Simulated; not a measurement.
# WC (Qusongite, P-6m2): cost and accuracy of phonon frequencies, part 2 of 3

Wanted: the same phonon run on WC (Qusongite, P-6m2) at several levels of theory.

DFT PBEsol, scalar-relativistic, plane waves, PAW (the session's first sound run).

So far. Step 3 (Relaxing to small forces for the phonons): The forces vanish by symmetry and the pressure is -0.004 GPa, within the tolerances set. The cell now holds 10.29 Å³/atom.

### 4. Phonons at this level, cutoff 420 eV, spin none

Phonons at the base level, against which the other rungs are read.

Contents of input.yaml:

```yaml
crystal:
  lattice:
    - [2.898410198, 0.0, 0.0]
    - [-1.449205099, 2.5100968621, 0.0]
    - [0.0, 0.0, 2.8277797076]
  atoms:
    - { symbol: W, position: [0.0, 0.0, 0.0] }
    - { symbol: C, position: [0.6666666667, 0.3333333333, 0.5] }
kpoints:
  mp_grid: { grid: [18, 18, 16] }
hamiltonian:
  xc: pbesol
scf:
  occupations: { method: methfessel_paxton, width: 0.2 }
output:
  eigenvalues: true
phonons:
  method: dfpt
```

Started as:

```
$ dft run input.yaml --threads 4 --pin off --max-ram 16384MiB --backend cpu --events-out ev --progress --plain --runs-dir out
```

Numbers of over 12 decimals in the logs are rounded to 6 here.

The log of the run:

```text
zone centre: on kpoints.mp_grid the ground state, and the responses unless they are solved on pairs of k-points, stand on 819 of the mesh's 5184 k-points, reduced under 4 symmetry operations, with k and −k counted as one. Each operation leaves every solved displacement unchanged or reverses it
[...]
Crystal: 2 atoms, lattice volume = 20.573 Å³
Basis set: ecut = 420 eV, 405 PW (Γ), exchange–correlation on 40×40×40 points (8 copies of the dense FFT grid, shifted against one another)
Bands: 13, of which v1, the nominal top of the filled ones, is band 9 counted from 1 (8 counted from 0)
Symmetry: 12 space group operations
k-points: 819 of 5184 (irreducible under 4 space group operations, time reversal used)
[...]
SCF iter   1: F=—  HF=-10503.733395 eV  |F-HF|=—  |Δ(HF+E_count)|=         —  Δρ=1.22e-2  dr2=2.57e-2  ethr=1.77e-3  ⟨swp⟩=5.2  Hψ=52391  notcnv=0
[...]
SCF iter   7: F=-10503.729494 eV  HF=-10503.729494 eV  |F-HF|=7.28e-12  |Δ(HF+E_count)|=  1.55e-10  S|Δr|=    0.00e0  Δρ=1.81e-7  dr2=5.17e-12  ethr=1.00e-12  ⟨swp⟩=6.9  Hψ=49686  notcnv=0
the search or the solves at the SCF's close seem to have found levels that the self-consistency loop had missed (the run counts 3). By its estimate they hold under 1e-12 electrons; where the run keeps them, the occupations were computed again with them
SCF 1 converged in 7 iterations: F = -10503.729494 eV  dr2 = 5.17e-12
[...]
DFPT response loops at Γ: preconditioner auto → Kerker (q_TF=auto, 2.668 Å⁻¹) (partly filled bands, converged f_vac=0.000); β = 1.00, the filter's whole step (`scf.mixing.beta` (0.50) is not read by the response loops under this deck's `scf.mixing.preconditioner`; to damp them name `kerker` or `kerker_dos`, under which they read `scf.mixing.beta`, and type it under 1.00, their step now; both keys bind the ground state too); Broyden in place of MSR1
SCF converged after 7 iterations
[...]
Free energy (F): -10503.729494 eV
[...]
Internal energy: -10503.729350 eV  (E = F + TS)
E sigma→0 (E₀):  -10503.729458 eV
Entropy (-TS):   -0.000144 eV (-0.072 meV/atom)
Fermi energy:    20.640585 eV
[...]
--- Band table (eV; the first three rows and the last of 819) ---
  k-point 0: bands = [... 5 lower, 16.2617, 17.2661, 17.2661, 20.7615, 23.9038, 23.9038, 26.3322, 26.3322]
  k-point 1: bands = [... 5 lower, 16.2203, 17.3102, 17.3102, 20.7413, 23.5485, 23.5485, 26.5523, 26.5523]
  k-point 2: bands = [... 5 lower, 16.0457, 17.4395, 17.4395, 20.7710, 22.8014, 22.8014, 26.8663, 26.8663]
  k-point 818: bands = [... 5 lower, 14.2117, 14.8468, 18.6567, 19.3699, 25.7516, 26.1378, 26.7461, 30.3140]
--- Phonons (Γ-DFPT): 4 representative perturbations + reference, on 819 of 5184 k-points (Σ response iterations 12) ---
  k mesh reduced under 4 symmetry operations, with k and −k counted as one. Each operation leaves every solved displacement unchanged or reverses it
  ASR residual: 1.229e-4 → 0.000e0 eV/Å²; symmetrization residual: 2.290e-6 eV/Å²
  ASR residual per site (eV/Å²): 1.23e-4 1.17e-4
  Γ frequencies (cm⁻¹): 0.00 0.00 0.00 592.11 616.40 616.40
  non-analytic LO–TO correction: not included (Born effective charges unavailable; polar crystals: no LO–TO splitting at Γ)
```

Wall time 25 s (4 threads of Arm Neoverse V1, shared host); peak memory 0.89 GiB.

This step gave:

```yaml
sum_rule_residual_before_enforcement: 1.23e-4 eV/Å²
point_group: -6m2
highest_optical_mode_at_the_zone_centre_no_lo_to_term: 616.4 cm⁻¹
lowest_optical_zone_centre_mode: 592.1 cm⁻¹
```

Patterns of degenerate modes are one choice out of their space. The modes at Γ (shares of kinetic energy by element, %):

| mode | frequency (cm⁻¹) | symmetry | W % | C % |
| --- | --- | --- | --- | --- |
| 1 | 0.0 | acoustic | 94 | 6 |
| 2 | 0.0 | acoustic | 94 | 6 |
| 3 | 0.0 | acoustic | 94 | 6 |
| 4 | 592.1 | A2'' | 6 | 94 |
| 5 | 616.4 | E' | 6 | 94 |
| 6 | 616.4 | E' | 6 | 94 |

Displacements in mode 4 (592.1 cm⁻¹), the largest set to 1:
```
W1   0.00  0.00 -0.07
C2   0.00  0.00  1.00
```

Displacements in mode 6 (616.4 cm⁻¹), the largest set to 1:
```
W1  -0.07  0.00  0.00
C2   1.00  0.00  0.00
```

Acoustic zeros apart, the lowest mode solved is real, 592 cm⁻¹.

### 5. Relaxation at the next level, cutoff 420 eV, spin none

LDA is the simplest rung. It overbinds, so a smaller cell is to be expected. The cell is relaxed at this level first, starting from the base cell; the level goes from PBEsol, PAW to LDA, PAW.

This step: DFT LDA, scalar-relativistic, plane waves, PAW.

input.yaml, the sections that differ from step 4:

```yaml
hamiltonian:
  xc: lda
output:
  forces: true
  stress: true
  eigenvalues: true
relax:
  adjacent_minimum: "off"
  f_tol: 0.001
  max_steps: 60
  cell: { stress_tol: 0.01 }
# crystal, kpoints, scf: as in step 4
# phonons: removed
```

The log of the run:

```text
[...]
Crystal: 2 atoms, lattice volume = 20.573 Å³
Basis set: ecut = 420 eV, 405 PW (Γ)
Bands: 13, of which v1, the nominal top of the filled ones, is band 9 counted from 1 (8 counted from 0)
Symmetry: 12 space group operations
[...]
k-points: 333 of 5184 (time reversal used)
[...]
k-point 332: bands = [... 5 lower, 13.4078, 15.3703, 19.2902, 20.1732, 25.3532, 27.5159, 28.6362, 30.2015]
--- Relaxed structure (6 steps of the walk, 6 accepted, 2 SCFs on fresh bases) ---
[...]
cell:  # Å, volume = 20.2527 Å³
    - [2.883605, 0, 0]
    - [-1.441802, 2.497275, -4.8951104529817755e-19]
    - [0, -5.514645356730735e-19, 2.812421]
  atoms:
    - { symbol: W, position: [-3.700743415524895e-17, 0, 0] }
    - { symbol: C, position: [0.666667, 0.333333, 0.5] }
[key lines of the parts left out:]
SCF converged after 4 iterations
Free energy (F): -10373.339879 eV
Fermi energy:    20.833551 eV
P = ⅓ Tr σ = -0.0005 GPa (-0.005 kbar)
```

Run time: 21 s. Hardware: 4 threads; peak memory 0.47 GiB.

Step by step:

| step | energy less that of the first step (eV) | largest force component (eV/Å) | pressure (GPa) | volume (Å³) |
| --- | --- | --- | --- | --- |
| 1 | 0.0000 | 0.0000 | -6.46 | 20.57 |
| 2 | -0.0053 | 0.0000 | 3.66 | 20.08 |
| 3 | -0.0070 | 0.0000 | 0.09 | 20.26 |
| 4 | -0.0072 | 0.0000 | 0.01 | 20.25 |
| 5 | -0.0072 | 0.0000 | 0.00 | 20.25 |
| 6* | -0.0066 | 0.0000 | -0.04 | 20.25 |
| 7 | -0.0066 | 0.0000 | 0.00 | 20.25 |
| 8* | -0.0066 | 0.0000 | 0.00 | 20.25 |

Relaxation steps marked * repeat the geometry before them on a plane-wave basis chosen anew for their cell, so energy and pressure can jump there.

Forces are held to the 12 operations that the run works with; a distortion that breaks them can't arise in this run.

| conventional cell, symmetrised | before | after | change |
| --- | --- | --- | --- |
| a (Å) | 2.898 | 2.884 | -0.5 % |
| b (Å) | 2.898 | 2.884 | -0.5 % |
| c (Å) | 2.828 | 2.812 | -0.5 % |
| volume (Å³/atom) | 10.29 | 10.13 | -1.6 % |

The relaxed structure:

```
W C
1.0
     2.88360    0.00000    0.00000
    -1.44180    2.49727    0.00000
     0.00000    0.00000    2.81242
W C
1 1
Direct
  0.00000 0.00000 0.00000
  0.66667 0.33333 0.50000
```

Numbers from this step:

```
pressure        : -4.52e-4 GPa
volume per atom : 10.13 Å³
```

The volume is 10.13 Å³/atom, -1.6 % against the base level.

### 6. Phonons at this level, cutoff 420 eV, spin none (run 2)

Phonons at this level's own cell.

input.yaml, the sections that differ from step 5:

```yaml
crystal:
  lattice:
    - [2.8836047631, 0.0, 0.0]
    - [-1.4418023816, 2.4972749794, 0.0]
    - [0.0, 0.0, 2.8124214475]
  atoms:
    - { symbol: W, position: [0.0, 0.0, 0.0] }
    - { symbol: C, position: [0.6666666667, 0.3333333333, 0.5] }
output:
  eigenvalues: true
phonons:
  method: dfpt
# kpoints, hamiltonian, scf: as in step 5
# relax: removed
```

The log of the run:

```text
[...]
Crystal: 2 atoms, lattice volume = 20.253 Å³
Basis set: ecut = 420 eV, 405 PW (Γ), exchange–correlation on 40×40×40 points (8 copies of the dense FFT grid, shifted against one another)
Bands: 13, of which v1, the nominal top of the filled ones, is band 9 counted from 1 (8 counted from 0)
Symmetry: 12 space group operations
k-points: 819 of 5184 (irreducible under 4 space group operations, time reversal used)
[...]
k-point 2: bands = [... 5 lower, 16.1794, 17.5573, 17.5573, 20.9625, 23.0000, 23.0000, 27.1004, 27.1004]
  k-point 818: bands = [... 5 lower, 14.3087, 14.9979, 18.8699, 19.5555, 26.0158, 26.4143, 27.0876, 30.5968]
[...]
ASR residual: 2.911e-5 → 0.000e0 eV/Å²; symmetrization residual: 2.928e-6 eV/Å²
  ASR residual per site (eV/Å²): 2.91e-5 2.64e-5
  Γ frequencies (cm⁻¹): 0.00 0.00 0.00 601.35 626.90 626.90
[...]
[key lines of the parts left out:]
SCF converged after 8 iterations
Free energy (F): -10373.339880 eV
Fermi energy:    20.833551 eV
```

The job ended after 25 s (4 threads; peak memory 0.87 GiB).

Patterns of degenerate modes are one choice out of their space. Modes at Γ, with each element's share of the kinetic energy:

| mode | frequency (cm⁻¹) | symmetry | W % | C % |
| --- | --- | --- | --- | --- |
| 1 | 0.0 | acoustic | 94 | 6 |
| 2 | 0.0 | acoustic | 94 | 6 |
| 3 | 0.0 | acoustic | 94 | 6 |
| 4 | 601.4 | A2'' | 6 | 94 |
| 5 | 626.9 | E' | 6 | 94 |
| 6 | 626.9 | E' | 6 | 94 |

The highest optical mode at the zone centre (no LO-TO term) is 626.9 cm⁻¹, +10.5 cm⁻¹ against the base run, at a volume -1.6 % from the base. Acoustic zeros apart, the lowest mode solved is real, 601 cm⁻¹.

### 7. Relaxation at the next level, cutoff 420 eV, spin none (run 2)

PBE is the common GGA; it tends to give cells a little large. The cell is relaxed at this level first, starting from the base cell; the level goes from PBEsol, PAW to PBE, PAW.

This step: DFT PBE, scalar-relativistic, plane waves, PAW.

Contents of input.yaml:

```yaml
crystal:
  lattice:
    - [2.898410198, 0.0, 0.0]
    - [-1.449205099, 2.5100968621, 0.0]
    - [0.0, 0.0, 2.8277797076]
  atoms:
    - { symbol: W, position: [0.0, 0.0, 0.0] }
    - { symbol: C, position: [0.6666666667, 0.3333333333, 0.5] }
kpoints:
  mp_grid: { grid: [18, 18, 16] }
hamiltonian:
  xc: pbe
scf:
  occupations: { method: methfessel_paxton, width: 0.2 }
output:
  forces: true
  stress: true
  eigenvalues: true
relax:
  adjacent_minimum: "off"
  f_tol: 0.001
  max_steps: 60
  cell: { stress_tol: 0.01 }
```

The log of the run:

```text
[...]
Crystal: 2 atoms, lattice volume = 20.573 Å³
Basis set: ecut = 420 eV, 405 PW (Γ), exchange–correlation on 40×40×40 points (8 copies of the dense FFT grid, shifted against one another)
Bands: 13, of which v1, the nominal top of the filled ones, is band 9 counted from 1 (8 counted from 0)
Symmetry: 12 space group operations
[...]
k-points: 333 of 5184 (time reversal used)
[...]
k-point 332: bands = [... 5 lower, 13.1557, 14.9060, 18.6396, 19.6107, 24.5677, 26.4745, 27.6979, 29.2488]
--- Relaxed structure (6 steps of the walk, 6 accepted, 2 SCFs on fresh bases) ---
[...]
cell:  # Å, volume = 21.0493 Å³
    - [2.921764, 0, 0]
    - [-1.460882, 2.530322, 6.930624014356372e-19]
    - [0, 7.8077775582644585e-19, 2.847191]
  atoms:
    - { symbol: W, position: [-3.700743415524894e-17, 0, 0] }
    - { symbol: C, position: [0.666667, 0.333333, 0.500000] }
[key lines of the parts left out:]
SCF converged after 4 iterations
Free energy (F): -10636.058883 eV
Fermi energy:    20.246333 eV
P = ⅓ Tr σ = -0.0006 GPa (-0.006 kbar)
```

Elapsed: 21 s, on 4 threads; peak memory 0.43 GiB; 80 s of CPU time.

Step by step:

| step | energy less that of the first step (eV) | largest force component (eV/Å) | pressure (GPa) | volume (Å³) |
| --- | --- | --- | --- | --- |
| 1 | 0.0000 | 0.0000 | 9.22 | 20.57 |
| 2 | -0.0061 | 0.0000 | -4.44 | 21.32 |
| 3 | -0.0121 | 0.0000 | -0.57 | 21.07 |
| 4 | -0.0124 | 0.0000 | 0.02 | 21.05 |
| 5 | -0.0124 | 0.0000 | 0.00 | 21.05 |
| 6* | -0.0134 | 0.0000 | 0.04 | 21.05 |
| 7 | -0.0134 | 0.0000 | 0.00 | 21.05 |
| 8* | -0.0134 | 0.0000 | 0.00 | 21.05 |

Relaxation steps marked * repeat the geometry before them on a plane-wave basis chosen anew for their cell, so energy and pressure can jump there.

The run keeps the 12 symmetry operations that it works with, so distortions that break them were not tested.

| conventional cell, symmetrised | before | after | change |
| --- | --- | --- | --- |
| a (Å) | 2.898 | 2.922 | +0.8 % |
| b (Å) | 2.898 | 2.922 | +0.8 % |
| c (Å) | 2.828 | 2.847 | +0.7 % |
| volume (Å³/atom) | 10.29 | 10.52 | +2.3 % |

Final coordinates:

```xyz
2
Lattice="2.9218 0.0000 0.0000 -1.4609 2.5303 0.0000 0.0000 0.0000 2.8472" Properties=species:S:1:pos:R:3 pbc="T T T"
W     0.0000    0.0000    0.0000
C     1.4609    0.8434    1.4236
```

The volume is 10.52 Å³/atom, +2.3 % against the base level.

The cell grew by 2.3 % in volume.

### 8. Phonons at this level, cutoff 420 eV, spin none (run 3)

Phonons at this level's own cell.

input.yaml, the sections that differ from step 7:

```yaml
crystal:
  lattice:
    - [2.9217641751, 0.0, 0.0]
    - [-1.4608820875, 2.5303219995, 0.0]
    - [0.0, 0.0, 2.8471905616]
  atoms:
    - { symbol: W, position: [0.0, 0.0, 0.0] }
    - { symbol: C, position: [0.6666666667, 0.3333333333, 0.5] }
output:
  eigenvalues: true
phonons:
  method: dfpt
# kpoints, hamiltonian, scf: as in step 7
# relax: removed
```

The log of the run:

```text
[...]
Crystal: 2 atoms, lattice volume = 21.049 Å³
Basis set: ecut = 420 eV, 405 PW (Γ), exchange–correlation on 40×40×40 points (8 copies of the dense FFT grid, shifted against one another)
Bands: 13, of which v1, the nominal top of the filled ones, is band 9 counted from 1 (8 counted from 0)
Symmetry: 12 space group operations
k-points: 819 of 5184 (irreducible under 4 space group operations, time reversal used)
[...]
k-point 2: bands = [... 5 lower, 15.7830, 17.1291, 17.1291, 20.3630, 22.3583, 22.3583, 26.3075, 26.3075]
  k-point 818: bands = [... 5 lower, 13.9990, 14.5575, 18.2515, 19.0118, 25.1890, 25.5649, 26.1244, 29.6441]
[...]
ASR residual: 8.036e-5 → 0.000e0 eV/Å²; symmetrization residual: 4.422e-6 eV/Å²
  ASR residual per site (eV/Å²): 8.04e-5 2.43e-5
  Γ frequencies (cm⁻¹): 0.00 0.00 0.00 567.19 597.78 597.78
[...]
[key lines of the parts left out:]
SCF converged after 7 iterations
Free energy (F): -10636.058883 eV
Fermi energy:    20.246333 eV
```

It took 26 s on 4 threads; peak memory 0.9 GiB.

Patterns of degenerate modes are one choice out of their space. Modes at Γ, with each element's share of the kinetic energy:

| mode | frequency (cm⁻¹) | symmetry | W % | C % |
| --- | --- | --- | --- | --- |
| 1 | 0.0 | acoustic | 94 | 6 |
| 2 | 0.0 | acoustic | 94 | 6 |
| 3 | 0.0 | acoustic | 94 | 6 |
| 4 | 567.2 | A2'' | 6 | 94 |
| 5 | 597.8 | E' | 6 | 94 |
| 6 | 597.8 | E' | 6 | 94 |

Displacements in mode 4 (567.2 cm⁻¹), the largest set to 1:
```
W1   0.00  0.00 -0.07
C2   0.00  0.00  1.00
```

Displacements in mode 6 (597.8 cm⁻¹), the largest set to 1:
```
W1  -0.07  0.00  0.00
C2   1.00  0.00  0.00
```

The highest optical mode at the zone centre (no LO-TO term) is 597.8 cm⁻¹, -18.6 cm⁻¹ against the base run, at a volume +2.3 % from the base. Acoustic zeros apart, the lowest mode solved is real, 567 cm⁻¹.

### 9. Relaxation at the next level, cutoff 420 eV, spin none (run 3)

PBE is the common GGA; it tends to give cells a little large. A dispersion correction is added, which pulls weakly bound parts together and so changes the cell and the soft modes. The cell is relaxed at this level first, starting from the base cell; the level goes from PBEsol, PAW to PBE+D3(BJ), PAW. More than one thing changes, so a shift can't be laid on one alone.

This step: DFT PBE+D3(BJ), scalar-relativistic, plane waves, PAW.

Contents of input.yaml:

```yaml
crystal:
  lattice:
    - [2.898410198, 0.0, 0.0]
    - [-1.449205099, 2.5100968621, 0.0]
    - [0.0, 0.0, 2.8277797076]
  atoms:
    - { symbol: W, position: [0.0, 0.0, 0.0] }
    - { symbol: C, position: [0.6666666667, 0.3333333333, 0.5] }
kpoints:
  mp_grid: { grid: [18, 18, 16] }
hamiltonian:
  xc: pbe
  dispersion: d3bj
scf:
  occupations: { method: methfessel_paxton, width: 0.2 }
output:
  forces: true
  stress: true
  eigenvalues: true
relax:
  adjacent_minimum: "off"
  f_tol: 0.001
  max_steps: 60
  cell: { stress_tol: 0.01 }
```

The log of the run:

```text
[...]
Crystal: 2 atoms, lattice volume = 20.573 Å³
Basis set: ecut = 420 eV, 405 PW (Γ), exchange–correlation on 40×40×40 points (8 copies of the dense FFT grid, shifted against one another)
Bands: 13, of which v1, the nominal top of the filled ones, is band 9 counted from 1 (8 counted from 0)
Symmetry: 12 space group operations
[...]
k-points: 333 of 5184 (time reversal used)
[...]
k-point 332: bands = [... 5 lower, 13.4404, 15.2770, 19.0853, 20.0357, 25.1221, 27.1244, 28.3315, 29.8889]
--- Relaxed structure (5 steps of the walk, 4 accepted, 1 SCFs on fresh bases) ---
[...]
cell:  # Å, volume = 20.6595 Å³
    - [2.901912, 0, 0]
    - [-1.450956, 2.513129, 1.3904096469664147e-19]
    - [0, 1.5663826541291488e-19, 2.832829]
  atoms:
    - { symbol: W, position: [-3.700743415524894e-17, 0, 0] }
    - { symbol: C, position: [0.666667, 0.333333, 0.5] }
[key lines of the parts left out:]
SCF converged after 5 iterations
Free energy (F): -10636.978167 eV
Fermi energy:    20.690737 eV
P = ⅓ Tr σ = 0.0075 GPa (0.075 kbar)
```

The job ended after 15 s (4 threads; peak memory 0.43 GiB).

The steps of the relaxation:

| step | energy less that of the first step (eV) | largest force component (eV/Å) | pressure (GPa) | volume (Å³) |
| --- | --- | --- | --- | --- |
| 1 | 0.0000 | 0.0000 | 1.73 | 20.57 |
| 2 | -0.0001 | 0.0000 | -0.80 | 20.70 |
| 3 | -0.0003 | 0.0000 | 0.01 | 20.66 |
| 4 | -0.0003 | 0.0000 | 0.01 | 20.66 |
| 5 | -0.0003 | 0.0000 | 0.00 | 20.66 |
| 6* | -0.0005 | 0.0000 | 0.01 | 20.66 |

Relaxation steps marked * repeat the geometry before them on a plane-wave basis chosen anew for their cell, so energy and pressure can jump there. Relaxation step 4 was tried and not accepted.

Forces are held to the 12 operations that the run works with; a distortion that breaks them can't arise in this run.

| conventional cell, symmetrised | before | after | change |
| --- | --- | --- | --- |
| a (Å) | 2.898 | 2.902 | +0.1 % |
| b (Å) | 2.898 | 2.902 | +0.1 % |
| c (Å) | 2.828 | 2.833 | +0.2 % |
| volume (Å³/atom) | 10.29 | 10.33 | +0.4 % |

The relaxed structure:

```cif
data_structure
_symmetry_space_group_name_H-M 'P 1'
_symmetry_Int_Tables_number 1
_cell_length_a 2.9019
_cell_length_b 2.9019
_cell_length_c 2.8328
_cell_angle_alpha 90.000
_cell_angle_beta 90.000
_cell_angle_gamma 120.000
_cell_volume 20.66
loop_
_atom_site_label
_atom_site_type_symbol
_atom_site_fract_x
_atom_site_fract_y
_atom_site_fract_z
_atom_site_occupancy
W1 W 0.00000 0.00000 0.00000 1
C2 C 0.66667 0.33333 0.50000 1
```

The volume is 10.33 Å³/atom, +0.4 % against the base level.

(Part 2 of 3 ends here.)

[Logs are printed without paths, hosts, clocks, repeated set-up lines and the standing remarks that a program may print on its own settings, such as how far it seeks lower states.]

[Hosts, paths, dates, database ids (printed as entryN), source tags and the programs' standing remarks are cut or masked in the printed files.]
